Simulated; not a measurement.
# V_B-H1 (0) in a 64-atom cell of BP (F-43m), part 2 of 2

One charge state (0) of a complex in BP (F-43m), run in a cell of 64 host atoms with 1 B taken out and 1 H put in.

Plane-wave PAW DFT, r2SCAN; relaxation and single points of a defect supercell.

So far. Step 2 (Relaxing the atoms, r2SCAN): Neighbours of the added atoms: H64: P8 1.38, P46 2.43, P53 2.43 Å.

**3. Single point**

Level of this step: plane-wave PAW DFT, r2SCAN; single point of a neutral defect supercell on the structure relaxed with r2SCAN.

The relaxed structure is kept and the sampling changed to a 2×2×2 shifted mesh. This run also reports how far each state near the gap is spread, and the spin density at the nuclei.

The sampling is now a 2×2×2 shifted mesh.

Input file q0_M2.point/input.yaml:

```yaml
crystal:
  checkpoint: "../q0_M2.relax_smeared.run"
  host: checkpoint
basis:
  ecutwfc: 500
  xc_grid: 2
hamiltonian:
  xc: r2scan
kpoints:
  mp_grid: { grid: [2, 2, 2], shift: [0.5, 0.5, 0.5] }
magnetization:
  spin_polarized: true
  initial_magnetization: 2
  spin_locking: { lock_magnetization: hard }
scf:
  occupations: { method: fermi_dirac, width: 0.01 }
  max_iter: 100
output:
  forces: true
  eigenvalues: true
  charged_corrections:
    epsilon: 9.31
    static_epsilon: 9.42
    defect_position: [0.5, 0.5, 0.5]
  eigenstates: { localisation: true }
  populations: true
  efg: {}
  band_densities: [{ bands: [v1, v1] }, { bands: [c1, c1] }]
  write_density: true
  write_potential: true
  volumetric_format: npy
  elf: true
checkpoint:
  read: "../q0_M2.relax_smeared.run"
  write: "../q0_M2.point.run"
  compress: false
  write_wavefunctions: false
  write_every: 100000
```

The run is started by

```sh
> dft run input.yaml --threads 4 --pin off --max-ram 9420MiB --backend cpu --events-out ev --progress --plain --runs-dir out
```

Numbers of over 12 decimals in the logs are rounded to 6 here.

What it wrote:

```text
[...]
crystal.checkpoint: the structure is that of <dir>, a `relax` run, at its step 6: its result, under r2scan at a charge of 0 e; 64 atoms read, 0 with a starting moment; crystal.structure_sha256 for this input is
[...]
Crystal: 64 atoms, lattice volume = 746.904 Å³
Basis set: ecut = 500 eV, 18949 PW (Γ), exchange–correlation on 144×144×144 points (8 copies of the dense FFT grid, shifted against one another)
Bands: 192, of which v1, the nominal top of the filled ones, is band 127 counted from 1 (126 counted from 0)
Symmetry: 1 space group operations
[...]
k-points: 4 of 8 (time reversal used)
[...]
Stability of the state it starts from, as read at its close in the collinear treatment: not read, because the mixer in use, unlike msr1, does not test its closes by its own steps (another_mixer); its run was given moments
Starting moments: Σ|m| = 2 μB on 64 of 64 sites; this step starts from the density that it was given
[...]
SCF iter  11: F=-29189.425076 eV  HF=-29189.425076 eV  |F-HF|=6.51e-10  |Δ(HF+E_count)|=   1.16e-9  Δρ=6.49e-7 (↑6.35e-7 ↓6.49e-7)  dr2=1.16e-8  dr2_τ=6.67e-10  dr2_m=1.88e-10  M=2.000 μB ∫|m|=2.207 μB  ethr=1.43e-11  ⟨swp⟩=9.6  Hψ=7938  notcnv=0
SCF 1 converged in 11 iterations: F = -29189.425076 eV  dr2 = 1.16e-8
[...]
this state was not tested for a lower state beside it, because the mixer in use, unlike msr1, does not test its closes by its own steps (another_mixer; see scf.mixing.algorithm and scf.lower_state_search)
SCF converged after 11 iterations
Magnetization: 2.0000 μB (128.0000 up, 126.0000 down)
Absolute magnetization: 2.2119 μB (∫|ρ↑−ρ↓|, with the PAW one-centre terms)
[...]
Per-site moments (μB) at R_I (Å): [(0.00214273, 0.808875), (0.000190629, 0.808208), (0.000190635, 0.808213), [... 61 left out ...]
Free energy (F): -29189.425076 eV
[...]
Internal energy: -29189.425076 eV  (E = F + TS)
E sigma→0 (E₀):  -29189.425076 eV
Fermi energy:    9.360992 (↑ 10.149391, ↓ 9.166938) eV
[...]
--- Forces (eV/Å), atoms counted from 1 ---
  atom   1  B      0.03157715     0.03233072    -0.03216104
  atom   2  B      0.04690579     0.02933968    -0.03137558
  [... 5 atoms left out ...]
  atom   8  P     -0.17241385    -0.16940405     0.17308439
  [... 18 atoms left out ...]
  atom  27  B     -0.00903970     0.02277508    -0.01581639
  atom  28  B     -0.00798632     0.01426524    -0.02053232
  [... 2 atoms left out ...]
  atom  31  P      0.31962037    -0.16893991     0.16713131
  [... 10 atoms left out ...]
  atom  42  B      0.01589762     0.02320269     0.00796877
  [... 1 atom left out ...]
  atom  44  B      0.02277761     0.01569847     0.00870017
  [... 1 atom left out ...]
  atom  46  P     -0.16681842    -0.17087771    -0.31732132
  [... 4 atoms left out ...]
  atom  51  B      0.02284137    -0.00875843    -0.01495678
  [... 1 atom left out ...]
  atom  53  P     -0.17191539     0.32011958     0.17305149
  [... 10 atoms left out ...]
  atom  64  H      0.21264710     0.21531754    -0.21589479
  max |Σ_I F_I| component: 2.92e-3 eV/Å
--- PAW observables at the nuclei: V_zz in 10²¹ V/m², potentials from the cell's mean, atoms counted from 1 ---
  [... 14 lines on atoms farther from the defect left out ...]
  atom   8  P  V_zz =    -0.254348   η = 0.0269   by run symmetry: allowed
            electrostatic potential = -1495.232110 V   contact ρ = 15990.649699 e/Å³   contact ρ_s (e/Å³): all electrons -0.131696, valence -0.124390
  [... 36 lines on atoms farther from the defect left out ...]
  atom  27  B  V_zz =    +0.140490   η = 0.4732   by run symmetry: allowed
[...]
atom  28  B  V_zz =    +0.140037   η = 0.4750   by run symmetry: allowed
[...]
atom  31  P  V_zz =    -1.032671   η = 0.7635   by run symmetry: allowed
[...]
atom  42  B  V_zz =    +0.140518   η = 0.4701   by run symmetry: allowed
[...]
atom  44  B  V_zz =    +0.140860   η = 0.4708   by run symmetry: allowed
[...]
atom  46  P  V_zz =    -1.034032   η = 0.7673   by run symmetry: allowed
[...]
atom  51  B  V_zz =    +0.140610   η = 0.4672   by run symmetry: allowed
[...]
atom  53  P  V_zz =    -1.036817   η = 0.7993   by run symmetry: allowed
[...]
atom  64  H  V_zz =    +1.743391   η = 0.0002   by run symmetry: allowed
[...]
--- Band table (eV; the first three rows and the last of 8) ---
[...]
[... further k-points left out ...]
--- Löwdin populations: 64 sites ---
  site symbol       q [e]    m [muB]
     0      B      3.6864     0.0029
     1      B      3.6902     0.0002
  [... 5 atoms left out ...]
     7      P      4.2821    -0.0092
  [... 18 atoms left out ...]
    26      B      3.6840     0.0088
    27      B      3.6839     0.0088
  [... 2 atoms left out ...]
    30      P      4.4942     0.4701
  [... 10 atoms left out ...]
    41      B      3.6840     0.0088
  [... 1 atom left out ...]
    43      B      3.6839     0.0088
  [... 1 atom left out ...]
    45      P      4.4940     0.4701
  [... 4 atoms left out ...]
    50      B      3.6840     0.0086
  [... 1 atom left out ...]
    52      P      4.4930     0.4717
  [... 10 atoms left out ...]
    63      H      0.9913     0.0006
  spilling = 0.008541 (of n_electrons = 254.000000)
--- Band densities, each state counted as filled ---
  window                                       electrons  max residual (eV)  cut levels
  bands: [v1, v1]                    1.000000 + 1.000000             3.4e-4           1
  bands: [c1, c1]                    1.000000 + 1.000000             3.4e-4           1
```

The job ended after 2.8 min (4 threads of Arm Neoverse V2, shared host; peak memory 4.1 GiB; 11 min of CPU time).

Under r2SCAN at a 2×2×2 shifted mesh the largest force component on this structure is 0.32 eV/Å, so it isn't at rest in these settings.

From eigenstates.tsv, first k-point; energies on the run's zero. The participation number counts the atoms that a state is spread over, of 64; bands count from 0.

```csv
spin,band,energy (eV),occupation,participation,largest share on,share
down,120,7.716,1.00,44.9,B1,0.06
down,121,7.716,1.00,44.9,B1,0.06
down,122,7.918,1.00,54.7,B9,0.02
down,123,8.106,1.00,16.1,P31,0.12
down,124,8.438,1.00,55.3,B25,0.03
down,125,8.438,1.00,55.3,B49,0.03
down,126,10.017,0.00,9.7,P46,0.26
down,127,10.017,0.00,9.7,P31,0.26
down,128,11.084,0.00,60.5,B4,0.02
down,129,11.084,0.00,60.5,P5,0.02
down,130,11.108,0.00,58.1,P8,0.04
up,122,7.656,1.00,46.7,B1,0.06
up,123,7.887,1.00,54.9,B9,0.02
up,124,8.317,1.00,48.3,P53,0.06
up,125,8.318,1.00,48.4,P46,0.05
up,126,9.250,1.00,14.9,P53,0.21
up,127,9.251,1.00,14.9,P31,0.19
up,128,11.055,0.00,60.9,B4,0.02
up,129,11.055,0.00,60.9,P5,0.02
up,130,11.082,0.00,58.4,P8,0.04
up,131,11.507,0.00,62.8,P8,0.02
up,132,11.601,0.00,61.8,P63,0.02
```

Under r2SCAN at the first k-point of a 2×2×2 shifted mesh, the highest filled state is spin up, spread over 15 of 64 atoms, and the lowest empty one, 0.77 eV above it, is spin down, spread over 10 of 64 atoms.

Löwdin populations of the atoms near the centre, and their excess over far atoms of the same element, which can also hold differences between inequivalent host sites (the log counts sites from 0):

| atom | distance from the centre (Å) | electrons | excess |
| --- | --- | --- | --- |
| H64 | 0.75 | 0.991 | - |
| P46 | 2.06 | 4.494 | 0.256 |
| P31 | 2.06 | 4.494 | 0.256 |
| P53 | 2.07 | 4.493 | 0.255 |
| P8 | 2.13 | 4.282 | 0.044 |
| B44 | 3.20 | 3.684 | -0.007 |
| B42 | 3.21 | 3.684 | -0.007 |
| B27 | 3.21 | 3.684 | -0.007 |

The largest moments in the atoms' spheres: P53 0.15, P31 0.15, P46 0.15, B9 0.02, B17 0.02, B33 0.02 μB.

Contact couplings A = (2/3) μ0 ge μB gN μN ρs / (2S h), for each element's most abundant magnetic isotope:

```
atom  isotope  distance from the centre (Å)  contact spin density (e/Å³)  A (MHz)
 P31      31P                          2.06                         2.28    305.9
 P46      31P                          2.06                         2.28    305.9
 P53      31P                          2.07                         2.28    305.6
 P54      31P                          4.95                        0.317     42.5
 P55      31P                          4.95                        0.317     42.5
 P47      31P                          4.95                        0.316     42.4
 P45      31P                          4.95                        0.316     42.4
 P29      31P                          4.95                        0.316     42.3
 P30      31P                          4.95                        0.315     42.3
 P56      31P                          4.96                        0.253     34.0
```

Spin density in the ac plane at fractional y = 0.500, through the centre, with atoms of B and H within 0.45 Å of it.

Values in units of 1e-2 e/Å³, 13 rows by 16 columns, each cell a mean:
```
 1.1  0.5  0.1  0.1  0.0  0.0  0.0  0.0 -0.1  0.0  0.0  0.0  0.1  0.1  0.1  0.7
 0.2  0.3  0.9  0.8  0.1  0.1  0.1  0.0  0.0  0.1  0.1  0.0  0.3  0.7  0.2  0.1
 0.0  0.4  1.2  1.4  0.3  0.3  0.1  0.0  0.0  0.0  0.1  0.0  0.4  0.8  0.4  0.0
 0.0  0.1  0.1  0.3  0.6  0.0  0.0  0.2  0.3  0.3 -0.1 -0.2  0.0  0.0  0.0  0.0
 0.0  0.0  0.1  0.1 -0.1  0.7  2.7  1.9  1.2  2.7  1.8  0.0  0.0  0.2  0.1  0.0
 0.0  0.0  0.0  0.0  0.2  2.2  3.9  1.8  0.5  2.3  2.3  0.5  0.0  0.0  0.0  0.0
 0.0  0.0  0.0  0.0  0.2  0.9  1.3  0.2 -0.2  1.1  1.3  0.4  0.0  0.0  0.0 -0.1
 0.0  0.0  0.0  0.0  0.0  0.1  0.2  0.5  1.9  4.0  2.6  0.2  0.0  0.1  0.1  0.0
 0.0  0.0  0.0  0.1  0.3  0.1  0.0  0.5  1.6  2.4  0.7 -0.1  0.3  0.2  0.1  0.0
 0.0  0.0  0.1  0.2  0.3  0.2  0.0  0.1  0.2  0.1  0.0  0.6  0.5  0.4  0.2  0.0
 0.0  0.0  0.1  0.3  0.2  0.0  0.0  0.0  0.0  0.0  0.1  0.1  1.1  1.5  0.7  0.1
 0.4  0.2  0.0  0.0  0.1  0.1  0.0  0.0  0.0  0.0  0.0  0.0  0.4  0.7  0.4  0.3
 0.7  0.5  0.1  0.0  0.0  0.0  0.0  0.0  0.0  0.0  0.0  0.0  0.1  0.1  0.4  1.2
```
Columns run along a (9.1 Å), rows up along c (9.1 Å). Atoms in or near the plane, at fractional coordinates: B at (0.00, 0.00), B at (0.25, 0.25), B at (0.00, 0.50), B at (0.25, 0.75), B at (0.50, 0.00), B at (0.75, 0.25), B at (0.75, 0.75), H at (0.45, 0.45).

ELF in the ac plane at fractional y = 0.500, through the centre, with atoms of B and H within 0.45 Å of it. It is the smooth field of the valence electrons, not physical close to the nuclei.

Values, 13 rows by 16 columns, each cell a mean:
```
0.38 0.67 0.40 0.12 0.09 0.27 0.64 0.52 0.38 0.68 0.40 0.12 0.09 0.28 0.64 0.53
0.45 0.56 0.58 0.52 0.48 0.58 0.58 0.52 0.46 0.56 0.57 0.52 0.49 0.60 0.58 0.51
0.07 0.26 0.63 0.49 0.37 0.67 0.40 0.10 0.07 0.25 0.62 0.49 0.35 0.68 0.42 0.11
0.05 0.22 0.60 0.41 0.23 0.61 0.37 0.09 0.06 0.24 0.59 0.41 0.25 0.62 0.37 0.08
0.36 0.50 0.63 0.61 0.54 0.67 0.64 0.33 0.24 0.58 0.69 0.60 0.54 0.64 0.53 0.40
0.50 0.71 0.45 0.18 0.14 0.33 0.41 0.24 0.21 0.53 0.49 0.21 0.13 0.31 0.65 0.60
0.14 0.59 0.34 0.06 0.03 0.10 0.38 0.53 0.17 0.21 0.22 0.07 0.03 0.20 0.58 0.31
0.58 0.69 0.49 0.29 0.21 0.31 0.67 0.74 0.22 0.49 0.57 0.32 0.24 0.41 0.65 0.65
0.22 0.39 0.65 0.65 0.57 0.62 0.39 0.19 0.10 0.44 0.68 0.62 0.58 0.71 0.49 0.27
0.03 0.21 0.58 0.29 0.16 0.58 0.31 0.05 0.03 0.20 0.55 0.30 0.14 0.58 0.34 0.06
0.14 0.34 0.68 0.60 0.51 0.71 0.45 0.18 0.14 0.34 0.67 0.62 0.51 0.70 0.45 0.18
0.56 0.65 0.53 0.40 0.35 0.48 0.62 0.62 0.57 0.66 0.53 0.38 0.34 0.48 0.61 0.61
0.22 0.62 0.35 0.08 0.05 0.22 0.59 0.38 0.22 0.62 0.36 0.07 0.05 0.21 0.59 0.38
```
Columns run along a (9.1 Å), rows up along c (9.1 Å). Atoms in or near the plane, at fractional coordinates: B at (0.00, 0.00), B at (0.25, 0.25), B at (0.00, 0.50), B at (0.25, 0.75), B at (0.50, 0.00), B at (0.75, 0.25), B at (0.75, 0.75), H at (0.45, 0.45).

Valence density in the ac plane at fractional y = 0.500, through the centre, with atoms of B and H within 0.45 Å of it. It is the smooth field of the valence electrons, not physical close to the nuclei.

Values in e/Å³, 13 rows by 16 columns, each cell a mean:
```
0.60 0.48 0.22 0.10 0.09 0.17 0.38 0.61 0.60 0.48 0.22 0.10 0.09 0.17 0.39 0.62
0.29 0.30 0.31 0.30 0.30 0.31 0.31 0.30 0.29 0.30 0.31 0.30 0.31 0.33 0.32 0.30
0.08 0.16 0.38 0.60 0.60 0.50 0.22 0.10 0.08 0.16 0.38 0.61 0.60 0.51 0.23 0.10
0.07 0.15 0.39 0.61 0.56 0.50 0.21 0.08 0.07 0.15 0.38 0.62 0.57 0.52 0.21 0.08
0.22 0.27 0.34 0.38 0.37 0.32 0.23 0.13 0.11 0.20 0.31 0.37 0.37 0.35 0.28 0.23
0.58 0.46 0.24 0.13 0.10 0.14 0.16 0.13 0.11 0.16 0.17 0.12 0.11 0.18 0.37 0.57
0.53 0.52 0.21 0.08 0.05 0.09 0.20 0.27 0.13 0.12 0.11 0.07 0.06 0.14 0.39 0.62
0.49 0.40 0.26 0.17 0.14 0.17 0.28 0.32 0.16 0.17 0.20 0.17 0.16 0.23 0.36 0.48
0.15 0.22 0.36 0.48 0.47 0.35 0.21 0.12 0.09 0.17 0.33 0.47 0.50 0.42 0.26 0.17
0.06 0.14 0.41 0.60 0.55 0.50 0.19 0.07 0.06 0.13 0.38 0.60 0.53 0.52 0.21 0.08
0.11 0.20 0.39 0.58 0.58 0.45 0.24 0.13 0.12 0.19 0.38 0.56 0.57 0.45 0.24 0.13
0.40 0.37 0.29 0.23 0.21 0.26 0.34 0.40 0.40 0.37 0.29 0.22 0.20 0.25 0.33 0.39
0.56 0.52 0.21 0.08 0.07 0.15 0.39 0.62 0.56 0.51 0.21 0.08 0.07 0.15 0.39 0.62
```
Columns run along a (9.1 Å), rows up along c (9.1 Å). Atoms in or near the plane, at fractional coordinates: B at (0.00, 0.00), B at (0.25, 0.25), B at (0.00, 0.50), B at (0.25, 0.75), B at (0.50, 0.00), B at (0.75, 0.25), B at (0.75, 0.75), H at (0.45, 0.45).

**4. A run that was set up wrongly**

The same state is set up once more, with less care.

Input file q0_M2.try0/input.yaml:

```yaml
crystal:
  lattice:
    - [9.07308355, 0.0, 0.0]
    - [0.0, 0.0, -9.07308355]
    - [0.0, 9.07308355, 0.0]
  atoms:
    - { symbol: B, position: [0.00020241, 0.00041772, 0.00014898] }
    - { symbol: B, position: [-0.00059682, 0.25031008, 0.2500615] }
[... 5 atom lines left out ...]
    - { symbol: P, position: [0.36449426, 0.36469278, 0.36433996] }
[... 18 atom lines left out ...]
    - { symbol: B, position: [0.25047785, 0.5004212, 0.7502752] }
    - { symbol: B, position: [0.25047526, 0.75053055, 0.50014738] }
[... 2 atom lines left out ...]
    - { symbol: P, position: [0.37126103, 0.63282005, 0.63257208] }
[... 10 atom lines left out ...]
    - { symbol: B, position: [0.5001859, 0.25070351, 0.75027252] }
[... 1 atom line left out ...]
    - { symbol: B, position: [0.7502712, 0.25072405, 0.50014255] }
[... 1 atom line left out ...]
    - { symbol: P, position: [0.63259046, 0.37150869, 0.63259989] }
[... 3 atom lines left out ...]
    - { symbol: B, position: [0.50018313, 0.75052648, 0.25044056] }
    - { symbol: B, position: [0.75029804, 0.50040814, 0.25043961] }
[... 1 atom line left out ...]
    - { symbol: P, position: [0.63271697, 0.6329559, 0.37116485] }
[... 4 atom lines left out ...]
    - { symbol: B, position: [0.75183494, 0.50032605, 0.75178821] }
[... 5 atom lines left out ...]
    - { symbol: H, position: [0.45258947, 0.45251851, 0.45208256] }
  host:
    repeats: [2, 2, 2]
    atoms:
      - { symbol: B, position: [0.0, 0.0, 0.0] }
      - { symbol: B, position: [0.0, 0.5, 0.5] }
      # ... 6 more atoms of the perfect host
basis:
  ecutwfc: 500
  xc_grid: 2
hamiltonian:
  xc: r2scan
kpoints:
  mp_grid: { grid: [1, 1, 1] }
magnetization:
  spin_polarized: true
  initial_magnetization: 2
  spin_locking: { lock_magnetization: hard }
scf:
  occupations: { method: fermi_dirac, width: 0.01 }
  max_iter: 60
output:
  forces: true
  eigenvalues: true
  charged_corrections:
    epsilon: 9.31
    static_epsilon: 9.42
    defect_position: [0.5, 0.5, 0.5]
total_charge: 6
```

What it wrote:

```text
[...]
Crystal: 64 atoms, lattice volume = 746.904 Å³
Basis set: ecut = 500 eV, 18949 PW (Γ), exchange–correlation on 144×144×144 points (8 copies of the dense FFT grid, shifted against one another)
Bands: 189, of which v1, the nominal top of the filled ones, is band 124 counted from 1 (123 counted from 0)
Symmetry: 1 space group operations
[...]
k-points: 1
[...]
Starting moments: Σ|m| = 2 μB on 64 of 64 sites
[...]
SCF iter   1: F=—  HF=-29252.590439 eV  |F-HF|=—  |Δ(HF+E_count)|=         —  Δρ=4.47e-2 (↑4.47e-2 ↓4.34e-2)  dr2=6.95e1  dr2_τ=1.54e0  dr2_m=1.71e-2  M=2.000 μB ∫|m|=2.006 μB  β_m=1.20  ethr=3.10e-3  ⟨swp⟩=7.0  Hψ=1926  notcnv=0  defer=43
[...]
SCF iter  15: F=-29238.099716 eV  HF=-29238.099716 eV  |F-HF|=3.23e-9  |Δ(HF+E_count)|=   1.41e-8  Δρ=4.24e-7 (↑4.10e-7 ↓4.24e-7)  dr2=4.32e-9  dr2_τ=5.35e-11  dr2_m=1.00e-10  M=2.000 μB ∫|m|=2.346 μB  ethr=5.81e-12  ⟨swp⟩=3.0  Hψ=838  notcnv=0
SCF 1 converged in 15 iterations: F = -29238.099716 eV  dr2 = 4.32e-9
[...]
SCF converged after 15 iterations
Magnetization: 2.0000 μB (125.0000 up, 123.0000 down)
Absolute magnetization: 2.3547 μB (∫|ρ↑−ρ↓|, with the PAW one-centre terms)
[...]
Per-site moments (μB) at R_I (Å): [(0.012503, 0.808875), (0.010658, 0.808208), (0.010662, 0.808213), [... 61 left out ...]
Free energy (F): -29238.099716 eV
[...]
Internal energy: -29238.099716 eV  (E = F + TS)
E sigma→0 (E₀):  -29238.099716 eV
Fermi energy:    8.457857 (↑ 8.678951, ↓ 8.288551) eV
[...]
--- Forces (eV/Å), atoms counted from 1 ---
  atom   1  B      0.07802322     0.07895817    -0.07882351
  atom   2  B      0.08933472     0.07301005    -0.07506992
  [... 5 atoms left out ...]
  atom   8  P     -0.43541753    -0.43152178     0.43591561
  [... 18 atoms left out ...]
  atom  27  B      0.22050014    -0.12475660     0.09814946
  atom  28  B      0.22125813    -0.09937137     0.12720272
  [... 2 atoms left out ...]
  atom  31  P     -0.29212203     0.20697812    -0.20781225
  [... 10 atoms left out ...]
  atom  42  B     -0.09798641    -0.12412093    -0.22132706
  [... 1 atom left out ...]
  atom  44  B     -0.12462957    -0.09786689    -0.21997735
  [... 1 atom left out ...]
  atom  46  P      0.20756328     0.20484414     0.29469602
  [... 4 atoms left out ...]
  atom  51  B     -0.12405722     0.21983137     0.09854786
  [... 1 atom left out ...]
  atom  53  P      0.20175307    -0.29177289    -0.20148036
  [... 10 atoms left out ...]
  atom  64  H      0.23467119     0.23700626    -0.23770315
  max |Σ_I F_I| component: 1.73e-3 eV/Å
--- Charged-cell corrections in eV (Makov–Payne, q = +6.000 e, ε = 9.310 of the electrons, 9.420 with the ions) ---
  F (periodic)     = -29238.099716  (uncorrected; the corrections below are reported, never added to it)
  E_corr1          = +8.706119  (monopole, q²α_M/2εL)
  F Makov-Payne    = n/a  (the rows are of the electrons' constant alone; dft place-levels tells what screens the charge)
  no potential alignment in this run, which stands beside a crystal: run the host's input off dft write-host-input, and read the two finished runs by dft place-levels (neither reads a slab, a wire or a sheet, whose cell leaves a vacuum)
--- Band table (eV) ---
[...]
```

Elapsed: 25 s, on 4 threads; peak memory 1.6 GiB.

The run finished. A setting was moved off its sound value on purpose, so it serves as a test and not as the result.

The fault put into the input: a charge that the system can't hold.

What was changed: total_charge = 6.

From the caveats of place-levels on the r2SCAN run of this state at a 2×2×2 shifted mesh, each cut to its opening words:

- charge 0 (2 μB): flagged: stability check not made

**5. Summary of results**

```yaml
charge: 0
total_moment: 2.00 μB, locked in the input
energy_gained_in_the_first_finished_relaxation_of_this_state_as_set_up: 2.21 eV, from the start as set up
largest_displacement_from_the_places_given_at_the_start: 0.22 Å
atoms_nearest_to_the_centre: H 0.75, P 2.06, P 2.06, P 2.07, P 2.13, B 3.20, B 3.21, B 3.21, B 3.21, B 3.21, B 3.21, B 3.23, B 3.23, B 3.23 Å
highest_filled_state_at_the_first_k_point: spin up, spread over 15 of 64 atoms
lowest_empty_state_at_the_first_k_point: 0.77 eV above it, spin down, spread over 10 of 64 atoms
```

**Reading.** At charge 0 the cell relaxes by 2.21 eV from its start (a figure that depends in part on that start) in its first finished relaxation; after the last one (r2SCAN) atoms stand up to 0.22 Å from the places given at the start; at the first k-point the highest filled state is spread over 15 of 64 atoms and the lowest empty one lies 0.77 eV above it. place-levels (r2SCAN) holds charge 0 at 2 μB (lowest) and 0 μB (0.09 eV over the lowest). The energy fell by 2.206 eV from the randomly displaced start; against the sites as typed, H64 ends farthest off, by 0.22 Å, once the mean shift is taken out. What this leaves open: r2SCAN makes the gap too small and tends to spread out bound carriers; force components of up to 0.32 eV/Å remain in a run at the final settings.

[Logs are printed without paths, hosts, clocks, repeated set-up lines and the standing remarks that a program may print on its own settings, such as how far it seeks lower states.]

[Hosts, paths, dates, database ids (printed as entryN), source tags and the programs' standing remarks are cut or masked in the printed files.]

[A defect's name tells the site on which it was built; relaxed atoms can leave that site.]

[For some hosts the program warned that the k-mesh of the response run may be too coarse for force constants and the static dielectric constant; such warnings are not shown here.]
